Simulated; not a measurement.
# Mn2As: parallel and opposed starts

Aim: find out whether Mn2As carries moments, and which collinear order costs least.

Calculated with an electronic-structure code; PBEsol; plane-wave spin-polarised DFT, collinear, default PAW files, self-consistent single point.

## Step 1: The starting structure

The structure is tetragonal, space group P4/nmm (No. 129). Conventional cell: a = 3.769 Å, b = 3.769 Å, c = 6.278 Å, α = 90.00°, β = 90.00°, γ = 90.00°. Mn has 4 As at 2.51 Å and 8 Mn at 2.67 to 2.80 Å nearest. Nearest to Mn lie 5 As at 2.54 to 2.70 Å and 4 Mn at 2.80 Å. Nearest to As lie 9 Mn at 2.51 to 2.70 Å. Farther neighbours are not listed.

## Step 2: Start 1: ferro ++++

A self-consistent run from these starting moments shows which magnetic state they lead to.

All moments start parallel, the simplest order.

File input.yaml:

```yaml
crystal:
  lattice:
    - [3.769, 0.0, 0.0]
    - [0.0, 3.769, 0.0]
    - [0.0, 0.0, 6.278]
  atoms:
    - { symbol: Mn, position: [0.0, 0.0, 0.0], spin: 3.5 }
    - { symbol: Mn, position: [0.5, 0.5, 0.0], spin: 3.5 }
    - { symbol: Mn, position: [0.5, 0.0, 0.67], spin: 3.5 }
    - { symbol: Mn, position: [0.0, 0.5, 0.33], spin: 3.5 }
    - { symbol: As, position: [0.5, 0.0, 0.265] }
    - { symbol: As, position: [0.0, 0.5, 0.735] }
magnetization:
  spin_polarized: true
kpoints:
  mp_grid: { grid: [10, 10, 6] }
hamiltonian:
  xc: pbesol
scf:
  occupations: { method: fermi_dirac, width: 0.1 }
  lower_state_search: "off"
checkpoint:
  write: ground.run
  compress: false
  write_wavefunctions: false
  write_every: 100000
```

Launch:

```console
dft run input.yaml --threads 8 --pin off --max-ram 15360MiB --backend cpu --events-out ev --progress --plain --runs-dir out
```

Numbers of over 12 decimals in the logs are rounded to 6 here.

The program printed:

```text
Engine: dft, aarch64-unknown-linux-gnu
Pseudopotentials: kind: paw
Pseudopotential: Mn, paw, valence charge 15, recommended cutoff 420 eV (normal), Mn.paw
Pseudopotential: As, paw, valence charge 15, recommended cutoff 420 eV (normal), As.paw
Functional definition: PBEsol
  exchange = pbesol_x
  correlation = pbesol_c
Crystal: 6 atoms, lattice volume = 89.181 Å³
Basis set: ecut = 420 eV, 1733 PW (Γ)
Bands: 63, of which v1, the nominal top of the filled ones, is band 45 counted from 1 (44 counted from 0)
Symmetry: 16 space group operations
Space group: P4/nmm (ITA 129), of the structure as read, at distance tolerance 4.5e-5 Å
Magnetic group: BNS 129.411 (UNI 1071), of the structure as read, at distance tolerance 4.5e-5 Å
k-points: 84 of 600
Non-local potential: Mn, projectors of the file, l = 0: 3, l = 1: 2, l = 2: 3, l = 3: 1
Non-local potential: As, projectors of the file, l = 0: 2, l = 1: 2, l = 2: 3, l = 3: 1
PAW form: soft (Blöchl's): semilocal exchange-correlation on the pseudo side does not see the compensation charge
PAW frozen core: Mn, regenerated for the run's functional, and the local potential with it (the file was generated under x = pbe(κ = 0.804, μ = 0.219515), c = pbe(β = 0.066725))
PAW frozen core: As, regenerated for the run's functional, and the local potential with it (the file was generated under x = pbe(κ = 0.804, μ = 0.219515), c = pbe(β = 0.066725))
PAW one-centre angular grid: Mn, 590 points (default); XC on 64 Gauss nodes
PAW one-centre angular grid: As, 590 points (default); XC on 64 Gauss nodes
Initial density: superposition of atomic densities (chi_scale 0.1, normalization cell, long waves kept (reshape's long-wave potential 0.05 eV rms))
Starting moments: Σ|m| = 14 μB on 4 of 6 sites
Initial wavefunctions: pseudopotential atomic-orbital guess
Functional: x = pbesol(κ = 0.804, μ = 0.123457), c = pbesol(β = 0.046)
SCF iter   1: F=—  HF=-25106.033256 eV  |F-HF|=—  |Δ(HF+E_count)|=         —  Δρ=1.27e-1 (↑5.47e-2 ↓1.27e-1)  dr2=5.03e1  dr2_m=2.09e0  M=11.123 μB ∫|m|=11.960 μB  β_m=0.30  ethr=3.10e-3  ⟨swp⟩=5.0  Hψ=32826  notcnv=0  defer=83
preconditioner: auto → Kerker (q_TF=auto, 2.732 Å⁻¹)  [metal: Δε(μ)=0.008 eV  Ē_g=8.058 eV  σ=0.100 eV  W_gap=0.02  n_scr=36 (ndim 8)  ℏωp=24.2 eV  f_vac=0.000  D(μ)=6.67/eV (n_scr^D=66)]
spin=Collinear: Kerker preconditioning applied to the charge; magnetization (m = ρ↑ − ρ↓) channel mixes plain (no charge-response kernel on spin).
SCF iter   2: F=—  HF=-25103.207938 eV  |F-HF|=—  |Δ(HF+E_count)|=    2.83e0  Δρ=8.37e-2 (↑8.37e-2 ↓6.31e-2)  dr2=1.36e1  dr2_m=1.30e0  M=10.858 μB ∫|m|=11.599 μB  β_m=0.30  ethr=3.10e-3  ⟨swp⟩=3.0  Hψ=22185  notcnv=0  defer=746
Mixer restart at iter 2: flushing history
spin-set hold released at iteration 2 (the charge has settled, or the pull on large starting moments outlasts its swing): the magnetisation degrees of freedom join the quasi-Newton model from the next iteration; the mixer history was flushed
SCF iter   3: F=—  HF=-25102.833140 eV  |F-HF|=—  |Δ(HF+E_count)|=   3.75e-1  Δρ=7.54e-2 (↑4.22e-2 ↓7.54e-2)  dr2=2.50e1  dr2_m=6.34e-1  M=11.096 μB ∫|m|=11.820 μB  β_m=0.26  ethr=3.10e-3  ⟨swp⟩=3.2  Hψ=20799  notcnv=0  defer=756
SCF iter   4: F=—  HF=-25101.967903 eV  |F-HF|=—  |Δ(HF+E_count)|=   8.65e-1  Δρ=3.50e-2 (↑3.50e-2 ↓2.71e-2)  dr2=3.04e0  dr2_m=5.58e-1  M=11.045 μB ∫|m|=11.798 μB  β_m=0.11  ethr=3.10e-3  ⟨swp⟩=2.5  Hψ=14318  notcnv=0  defer=752
SCF iter   5: F=—  HF=-25101.810458 eV  |F-HF|=—  |Δ(HF+E_count)|=   1.57e-1  Δρ=2.93e-2 (↑2.93e-2 ↓2.39e-2)  dr2=2.29e0  dr2_m=4.02e-1  M=10.992 μB ∫|m|=11.751 μB  β_m=0.16  ethr=3.10e-3  ⟨swp⟩=2.0  Hψ=13142  notcnv=0  defer=714
SCF iter   6: F=—  HF=-25101.553778 eV  |F-HF|=—  |Δ(HF+E_count)|=   2.57e-1  Δρ=2.11e-2 (↑2.11e-2 ↓1.37e-2)  dr2=8.87e-1  dr2_m=1.80e-1  M=10.851 μB ∫|m|=11.590 μB  β_m=0.30  ethr=2.55e-3  ⟨swp⟩=2.0  Hψ=11675  notcnv=0  defer=714
SCF iter   7: F=—  HF=-25101.400859 eV  |F-HF|=—  |Δ(HF+E_count)|=   1.53e-1  Δρ=4.85e-3 (↑4.85e-3 ↓2.82e-3)  dr2=4.93e-2  dr2_m=4.79e-3  M=10.655 μB ∫|m|=11.360 μB  β_m=0.56  ethr=9.86e-4  ⟨swp⟩=3.0  Hψ=16845  notcnv=0  defer=689
SCF iter   8: F=—  HF=-25101.389618 eV  |F-HF|=—  |Δ(HF+E_count)|=   1.12e-2  Δρ=2.80e-3 (↑2.80e-3 ↓1.59e-3)  dr2=2.10e-2  dr2_m=2.28e-3  M=10.648 μB ∫|m|=11.333 μB  β_m=0.69  ethr=5.48e-5  ⟨swp⟩=2.4  Hψ=15157  notcnv=0  defer=635
SCF iter   9: F=—  HF=-25101.387924 eV  |F-HF|=—  |Δ(HF+E_count)|=   1.69e-3  Δρ=1.85e-3 (↑1.85e-3 ↓1.63e-3)  dr2=1.24e-2  dr2_m=5.59e-4  M=10.637 μB ∫|m|=11.313 μB  β_m=0.79  ethr=2.34e-5  ⟨swp⟩=1.9  Hψ=11416  notcnv=0  defer=635
SCF iter  10: F=—  HF=-25101.387346 eV  |F-HF|=—  |Δ(HF+E_count)|=   5.78e-4  Δρ=1.14e-3 (↑1.14e-3 ↓6.51e-4)  dr2=1.45e-3  dr2_m=4.81e-4  M=10.627 μB ∫|m|=11.299 μB  β_m=0.70  ethr=1.38e-5  ⟨swp⟩=1.0  Hψ=9946  notcnv=0  defer=635
SCF iter  11: F=—  HF=-25101.387396 eV  |F-HF|=—  |Δ(HF+E_count)|=   5.02e-5  Δρ=5.77e-4 (↑4.49e-4 ↓5.77e-4)  dr2=5.89e-4  dr2_m=1.23e-4  M=10.616 μB ∫|m|=11.285 μB  β_m=0.85  ethr=1.61e-6  ⟨swp⟩=2.3  Hψ=14019  notcnv=0  defer=635
SCF iter  12: F=—  HF=-25101.387587 eV  |F-HF|=—  |Δ(HF+E_count)|=   1.91e-4  Δρ=9.04e-4 (↑9.04e-4 ↓6.38e-4)  dr2=2.67e-3  dr2_m=2.33e-5  M=10.615 μB ∫|m|=11.285 μB  β_m=0.62  ethr=6.55e-7  ⟨swp⟩=2.0  Hψ=14855  notcnv=0  defer=635  recentre
SCF iter  13: F=—  HF=-25101.387437 eV  |F-HF|=—  |Δ(HF+E_count)|=   1.51e-4  Δρ=3.43e-4 (↑1.86e-4 ↓3.43e-4)  dr2=2.96e-4  dr2_m=1.63e-5  M=10.613 μB ∫|m|=11.282 μB  β_m=0.53  ethr=6.55e-7  ⟨swp⟩=2.4  Hψ=14180  notcnv=0  defer=635
SCF iter  14: F=—  HF=-25101.387430 eV  |F-HF|=—  |Δ(HF+E_count)|=   6.71e-6  Δρ=4.17e-5 (↑2.96e-5 ↓4.17e-5)  dr2=2.26e-6  dr2_m=7.20e-7  M=10.612 μB ∫|m|=11.282 μB  β_m=0.67  ethr=3.29e-7  ⟨swp⟩=1.0  Hψ=9946  notcnv=0  defer=635
SCF iter  15: F=—  HF=-25101.387425 eV  |F-HF|=—  |Δ(HF+E_count)|=   5.09e-6  Δρ=2.88e-5 (↑2.88e-5 ↓1.31e-5)  dr2=1.25e-6  dr2_m=8.18e-8  M=10.612 μB ∫|m|=11.282 μB  β_m=0.83  ethr=2.51e-9  ⟨swp⟩=2.0  Hψ=13150  notcnv=0  defer=635
iter 16 met the thresholds in force, and the SCF goes on: an eigenvalue changes by 0.88 meV, over its tolerance of 0.50 meV (output.eigenvalues, Limitations)
SCF iter  16: F=-25101.387425 eV  HF=-25101.387425 eV  |F-HF|=4.47e-8  |Δ(HF+E_count)|=   4.85e-9  Δρ=5.06e-6 (↑3.36e-6 ↓5.06e-6)  dr2=4.76e-8  dr2_m=4.47e-9  M=10.612 μB ∫|m|=11.282 μB  β_m=0.82  ethr=1.11e-10  ⟨swp⟩=2.0  Hψ=27062  notcnv=0
SCF iter  17: F=-25101.387425 eV  HF=-25101.387425 eV  |F-HF|=2.03e-9  |Δ(HF+E_count)|=   5.54e-9  Δρ=1.69e-6 (↑1.69e-6 ↓7.35e-7)  dr2=2.42e-9  dr2_m=8.77e-10  M=10.612 μB ∫|m|=11.282 μB  ethr=5.29e-11  ⟨swp⟩=1.0  Hψ=27777  notcnv=0
SCF 1 converged in 17 iterations: F = -25101.387425 eV  dr2 = 2.42e-9
  greatest PAW one-centre occupation: 1.002 electrons in one spin orbital (limit 2), on the Mn atom at site 3 (counted from 0), in its partial waves of l = 1
SCF converged after 17 iterations
an eigenvalue changed by more than its tolerance at an iteration that met the thresholds in force, so the SCF went on 1 time: the last check found none over its tolerance
Magnetization: 10.6120 μB (50.3060 up, 39.6940 down)
Absolute magnetization: 11.2777 μB (∫|ρ↑−ρ↓|, with the PAW one-centre terms)
Spin contamination: 0.2199 ħ² per cell (⟨S²⟩ above its minimum at these occupations)
Per-site moments (μB) at R_I (Å): [(1.988631, 1.036938), (1.988631, 1.036938), (3.241598, 1.048818), (3.241598, 1.048818375), (-0.097751, 1.036938), (-0.097751, 1.036938)]
Free energy (F): -25101.387425 eV
Harris-Foulkes:  -25101.387425 eV  (|F-HF|=2.03e-9)
Internal energy: -25101.230334 eV  (E = F + TS)
E sigma→0 (E₀):  -25101.308880 eV
Entropy (-TS):   -0.157091 eV (-26.182 meV/atom)
Fermi energy:    15.110925 eV
--- Per-component energies (eV) ---
  E_band       = -1269.445941
  E_kinetic    = 1428.078281
  E_local      = -10709.433284  (includes V_loc(G=0)·N_el)
  E_nonlocal   = -347.197727
  E_hartree    = 4924.317978
  E_xc         = -606.894190
  E_vxc        = -736.476702  (∫ρ·V_xc dr)
  E_paw        = -8682.238551  (= ΣΔE_a)
  E_vpaw       = -753.050615  (= ΣTr[D̂ρ^β])
  E_aug_tail   = -0.000020  (compensation charges beyond the density's cutoff)
  E_ewald      = -11110.474279
  E_core_change = 2.611459  (= ΣΔE_core)
  E_smearing   = -0.157091  (= −TS)
  E_closure    = 0.000000  (closes the sum)
  Σ components = -25101.387425   (vs F -25101.387425, Δ=0.00e0)
```

The job ended after 12 s (8 threads of Arm Neoverse V2, shared host; peak memory 0.97 GiB; 88 s of CPU time).

Site moment by atom:

| atom | site moment (μB) |
| --- | --- |
| Mn1 | 1.99 |
| Mn2 | 1.99 |
| Mn3 | 3.24 |
| Mn4 | 3.24 |
| As5 | -0.10 |
| As6 | -0.10 |

The run ends ferromagnetic, with moments up to 3.24 μB.

## Step 3: Run 2 (antiferro +−+−)

Opposed moments come next; the k mesh has the same density, so that energies compare.

input.yaml, the sections that differ from step 2:

```yaml
crystal:
  lattice:
    - [3.769, 0.0, 0.0]
    - [0.0, 3.769, 0.0]
    - [0.0, 0.0, 6.278]
  atoms:
    - { symbol: Mn, position: [0.0, 0.0, 0.0], spin: 3.5 }
    - { symbol: Mn, position: [0.5, 0.5, 0.0], spin: -3.5 }
    - { symbol: Mn, position: [0.5, 0.0, 0.67], spin: 3.5 }
    - { symbol: Mn, position: [0.0, 0.5, 0.33], spin: -3.5 }
    - { symbol: As, position: [0.5, 0.0, 0.265] }
    - { symbol: As, position: [0.0, 0.5, 0.735] }
output:
  write_density: true
  write_potential: true
  elf: true
  volumetric_format: npy
# magnetization, kpoints, hamiltonian, scf, checkpoint: as in step 2
```

The program printed:

```text
[...]
Crystal: 6 atoms, lattice volume = 89.181 Å³
Basis set: ecut = 420 eV, 1733 PW (Γ)
Bands: 63, of which v1, the nominal top of the filled ones, is band 45 counted from 1 (44 counted from 0)
Symmetry: 4 space group operations
[...]
k-points: 144 of 600 (time reversal used)
[...]
Starting moments: Σ|m| = 14 μB on 4 of 6 sites
Starting magnetic order: antiferromagnet; an inversion exchanges its spin sublattices: spin-degenerate at every k-point
[...]
SCF iter   1: F=—  HF=-25105.901608 eV  |F-HF|=—  |Δ(HF+E_count)|=         —  Δρ=1.01e-1 (↑1.01e-1 ↓1.01e-1)  dr2=5.15e1  dr2_m=2.57e0  M=-0.000 μB ∫|m|=12.210 μB  β_m=0.30  ethr=3.10e-3  ⟨swp⟩=4.6  Hψ=57325  notcnv=0  defer=404
[...]
SCF iter  23: F=-25101.466696 eV  HF=-25101.466696 eV  |F-HF|=6.04e-9  |Δ(HF+E_count)|=   5.95e-9  Δρ=1.47e-6 (↑1.47e-6 ↓1.47e-6)  dr2=8.64e-9  dr2_m=5.72e-10  M=-0.000 μB ∫|m|=11.849 μB  ethr=1.06e-10  ⟨swp⟩=1.0  Hψ=36596  notcnv=0
SCF 1 converged in 23 iterations: F = -25101.466696 eV  dr2 = 8.64e-9
[...]
SCF converged after 23 iterations
[...]
Magnetization: -0.0000 μB (45.0000 up, 45.0000 down)
Absolute magnetization: 11.8536 μB (∫|ρ↑−ρ↓|, with the PAW one-centre terms)
[...]
Per-site moments (μB) at R_I (Å): [(2.143324, 1.036938), (-2.143338, 1.036938), (3.320571, 1.048818), (-3.320572, 1.048818375), (-0.0075089, 1.036938), (0.00750923, 1.036938)]
Free energy (F): -25101.466696 eV
[...]
Internal energy: -25101.269996 eV  (E = F + TS)
E sigma→0 (E₀):  -25101.368346 eV
Entropy (-TS):   -0.196700 eV (-32.783 meV/atom)
Fermi energy:    15.251471 eV
[...]
--- Band table (eV; the first three rows and the last of 288) ---
  k-point 0 ↑: bands = [... 41 lower, 14.0695, 14.7020, 15.0685, 15.2467, 15.7950, 15.8758, 16.0443, 16.1669, ... 14 higher]
  k-point 1 ↑: bands = [... 41 lower, 14.0286, 14.5950, 15.0626, 15.0795, 15.8037, 15.8782, 16.0810, 16.2421, ... 14 higher]
  k-point 2 ↑: bands = [... 41 lower, 13.9316, 14.4091, 14.7376, 15.0580, 15.8426, 15.8831, 16.1067, 16.1783, ... 14 higher]
  k-point 143 ↓: bands = [... 41 lower, 13.5348, 13.6144, 13.7404, 15.1660, 15.5909, 15.8471, 16.0149, 16.0604, ... 14 higher]
```

Run time: 46 s. Hardware: 8 threads; peak memory 1.4 GiB.

Site moment by atom:

| atom | site moment (μB) |
| --- | --- |
| Mn1 | 2.14 |
| Mn2 | -2.14 |
| Mn3 | 3.32 |
| Mn4 | -3.32 |
| As5 | -0.01 |
| As6 | 0.01 |

The run ends antiferromagnetic, with moments up to 3.32 μB, 13.2 meV an atom below the first run in free energy.

Spin density in the ac plane at fractional y = 0.000, with atoms of Mn and As within 0.2 Å of it.

Ten even steps from '0' (0.0 e/Å³) to '9' (6.0 e/Å³), each cell a mean:
```
42100000000013
10000000000001
00000000000000
00000000000000
00000000000000
00000123200000
00000268510000
00000279610000
00000135310000
00000011100000
00000000000000
00000000000000
00000000000000
00000000000000
00000000000000
00000000000000
00000000000000
00000000000000
00000000000000
00000000000000
10000000000000
32000000000012
64100000000024
```
Columns run along a (3.8 Å), rows up along c (6.3 Å). Atoms in or near the plane, at fractional coordinates: Mn at (0.00, 0.00), Mn at (0.50, 0.67), As at (0.50, 0.26).

Valence density in the ac plane at fractional y = 0.000, with atoms of Mn and As within 0.2 Å of it. It is the smooth field of the valence electrons, not physical close to the nuclei.

Values in e/Å³, 23 rows by 14 columns, each cell a mean:
```
19 12  4  1  0  0  0  0  0  0  0  1  5 14
 7  5  2  0  0  0  0  0  0  0  0  1  2  5
 1  1  1  0  0  0  0  0  0  0  0  0  1  1
 0  0  0  0  0  0  0  0  0  0  0  0  0  0
 0  0  0  0  0  1  1  2  1  1  0  0  0  0
 0  0  0  0  1  3  7  9  6  2  1  0  0  0
 0  0  0  0  1  6 16 21 13  4  1  0  0  0
 0  0  0  0  1  7 19 25 15  5  1  0  0  0
 0  0  0  0  1  4 11 14  8  3  1  0  0  0
 0  0  0  0  0  1  3  4  3  1  0  0  0  0
 0  0  0  0  0  0  1  1  1  0  0  0  0  0
 0  0  0  0  0  0  0  0  0  0  0  0  0  0
 0  0  0  0  0  0  0  0  0  0  0  0  0  0
 0  0  0  0  0  1  1  1  1  1  0  0  0  0
 0  0  0  0  1  1  3  4  3  1  0  0  0  0
 0  0  0  0  1  4 13 18 10  3  1  0  0  0
 0  0  0  0  1  6 22 29 16  4  1  0  0  0
 0  0  0  0  1  5 15 20 11  3  1  0  0  0
 0  0  0  0  1  1  4  5  3  1  1  0  0  0
 1  1  0  0  0  1  1  1  1  1  0  0  0  1
 5  3  1  0  0  0  0  0  0  0  0  1  2  4
16 10  3  1  0  0  0  0  0  0  0  1  5 12
25 16  5  1  0  0  0  0  0  0  0  2  7 19
```
Columns run along a (3.8 Å), rows up along c (6.3 Å). Atoms in or near the plane, at fractional coordinates: Mn at (0.00, 0.00), Mn at (0.50, 0.67), As at (0.50, 0.26).

ELF in the ac plane at fractional y = 0.000, with atoms of Mn and As within 0.2 Å of it. It is the smooth field of the valence electrons, not physical close to the nuclei.

Ten even steps from '0' (0.09) to '9' (0.89), each cell a mean:
```
98410122210258
65311222221135
22112211122112
01122100112210
11221122211221
11111467631111
11102689851011
00002699852000
00002578741000
00000245420000
00011111111000
00122333332100
00135667665310
01256777776420
01356655566531
12466411256531
12466311146542
12466410146532
01256543466421
11135655565211
54213555542124
87411334321158
98510122210269
```
Columns run along a (3.8 Å), rows up along c (6.3 Å). Atoms in or near the plane, at fractional coordinates: Mn at (0.00, 0.00), Mn at (0.50, 0.67), As at (0.50, 0.26).

## Step 4: Order 3, typed as antiferro q=(1/2,1/2,1/2) +−+−+−+−

Wavevectors q are in fractions of the reciprocal vectors of the first cell as typed.

This order needs a doubled cell of 12 atoms.

input.yaml, the sections that differ from step 3:

```yaml
crystal:
  lattice:
    - [7.538, 0.0, 0.0]
    - [3.769, 3.769, 0.0]
    - [3.769, 0.0, 6.278]
  atoms:
    - { symbol: Mn, position: [0.0, 0.0, 0.0], spin: 3.5 }
    - { symbol: Mn, position: [0.5, 0.0, 0.0], spin: -3.5 }
    - { symbol: Mn, position: [0.0, 0.5, 0.0], spin: 3.5 }
    - { symbol: Mn, position: [0.5, 0.5, 0.0], spin: -3.5 }
    - { symbol: Mn, position: [0.915, 0.0, 0.67], spin: 3.5 }
    - { symbol: Mn, position: [0.415, 0.0, 0.67], spin: -3.5 }
    - { symbol: Mn, position: [0.585, 0.5, 0.33], spin: 3.5 }
    - { symbol: Mn, position: [0.085, 0.5, 0.33], spin: -3.5 }
    - { symbol: As, position: [0.1175, 0.0, 0.265] }
    - { symbol: As, position: [0.6175, 0.0, 0.265] }
    - { symbol: As, position: [0.3825, 0.5, 0.735] }
    - { symbol: As, position: [0.8825, 0.5, 0.735] }
kpoints:
  mp_grid: { grid: [9, 9, 9] }
# magnetization, hamiltonian, scf, checkpoint: as in step 3
# output: removed
```

The program printed:

```text
[...]
Crystal: 12 atoms, lattice volume = 178.363 Å³
Basis set: ecut = 420 eV, 3453 PW (Γ)
Bands: 125, of which v1, the nominal top of the filled ones, is band 90 counted from 1 (89 counted from 0)
Symmetry: 4 space group operations
[...]
k-points: 125 of 729 (time reversal used)
[...]
Starting moments: Σ|m| = 28 μB on 8 of 12 sites
[...]
Free energy (F): -50202.719666 eV
[...]
Internal energy: -50202.349727 eV  (E = F + TS)
E sigma→0 (E₀):  -50202.534696 eV
Entropy (-TS):   -0.369939 eV (-30.828 meV/atom)
Fermi energy:    15.104485 eV
[...]
[key lines of the parts left out:]
SCF converged after 18 iterations
Magnetization: 0.0000 μB (90.0000 up, 90.0000 down)
```

Wall time 54 s (8 threads); peak memory 3.3 GiB.

Site moment by atom:

| atom | site moment (μB) |
| --- | --- |
| Mn1 | 2.16 |
| Mn2 | -2.16 |
| Mn3 | 2.16 |
| Mn4 | -2.16 |
| Mn5 | 3.36 |
| Mn6 | -3.36 |
| Mn7 | 3.36 |
| Mn8 | -3.36 |
| As9 | -0.01 |
| As10 | 0.01 |
| As11 | -0.01 |
| As12 | 0.01 |

The run ends antiferromagnetic, with moments up to 3.36 μB, 4.60 meV an atom above the first run in free energy.

[end of part 1 of 2]

[Logs and program files are shortened in this print: banners, set-up blocks, solver, clock and traceback lines can be left out without a mark of their own.]

[Logs are printed without paths, hosts, clocks, repeated set-up lines and the standing remarks that a program may print on its own settings, such as how far it seeks lower states.]

[Hosts, paths, dates, database ids (printed as entryN), source tags and the programs' standing remarks are cut or masked in the printed files.]

[Where a cell is said to come from a database of computed structures, the database is the Materials Project.]
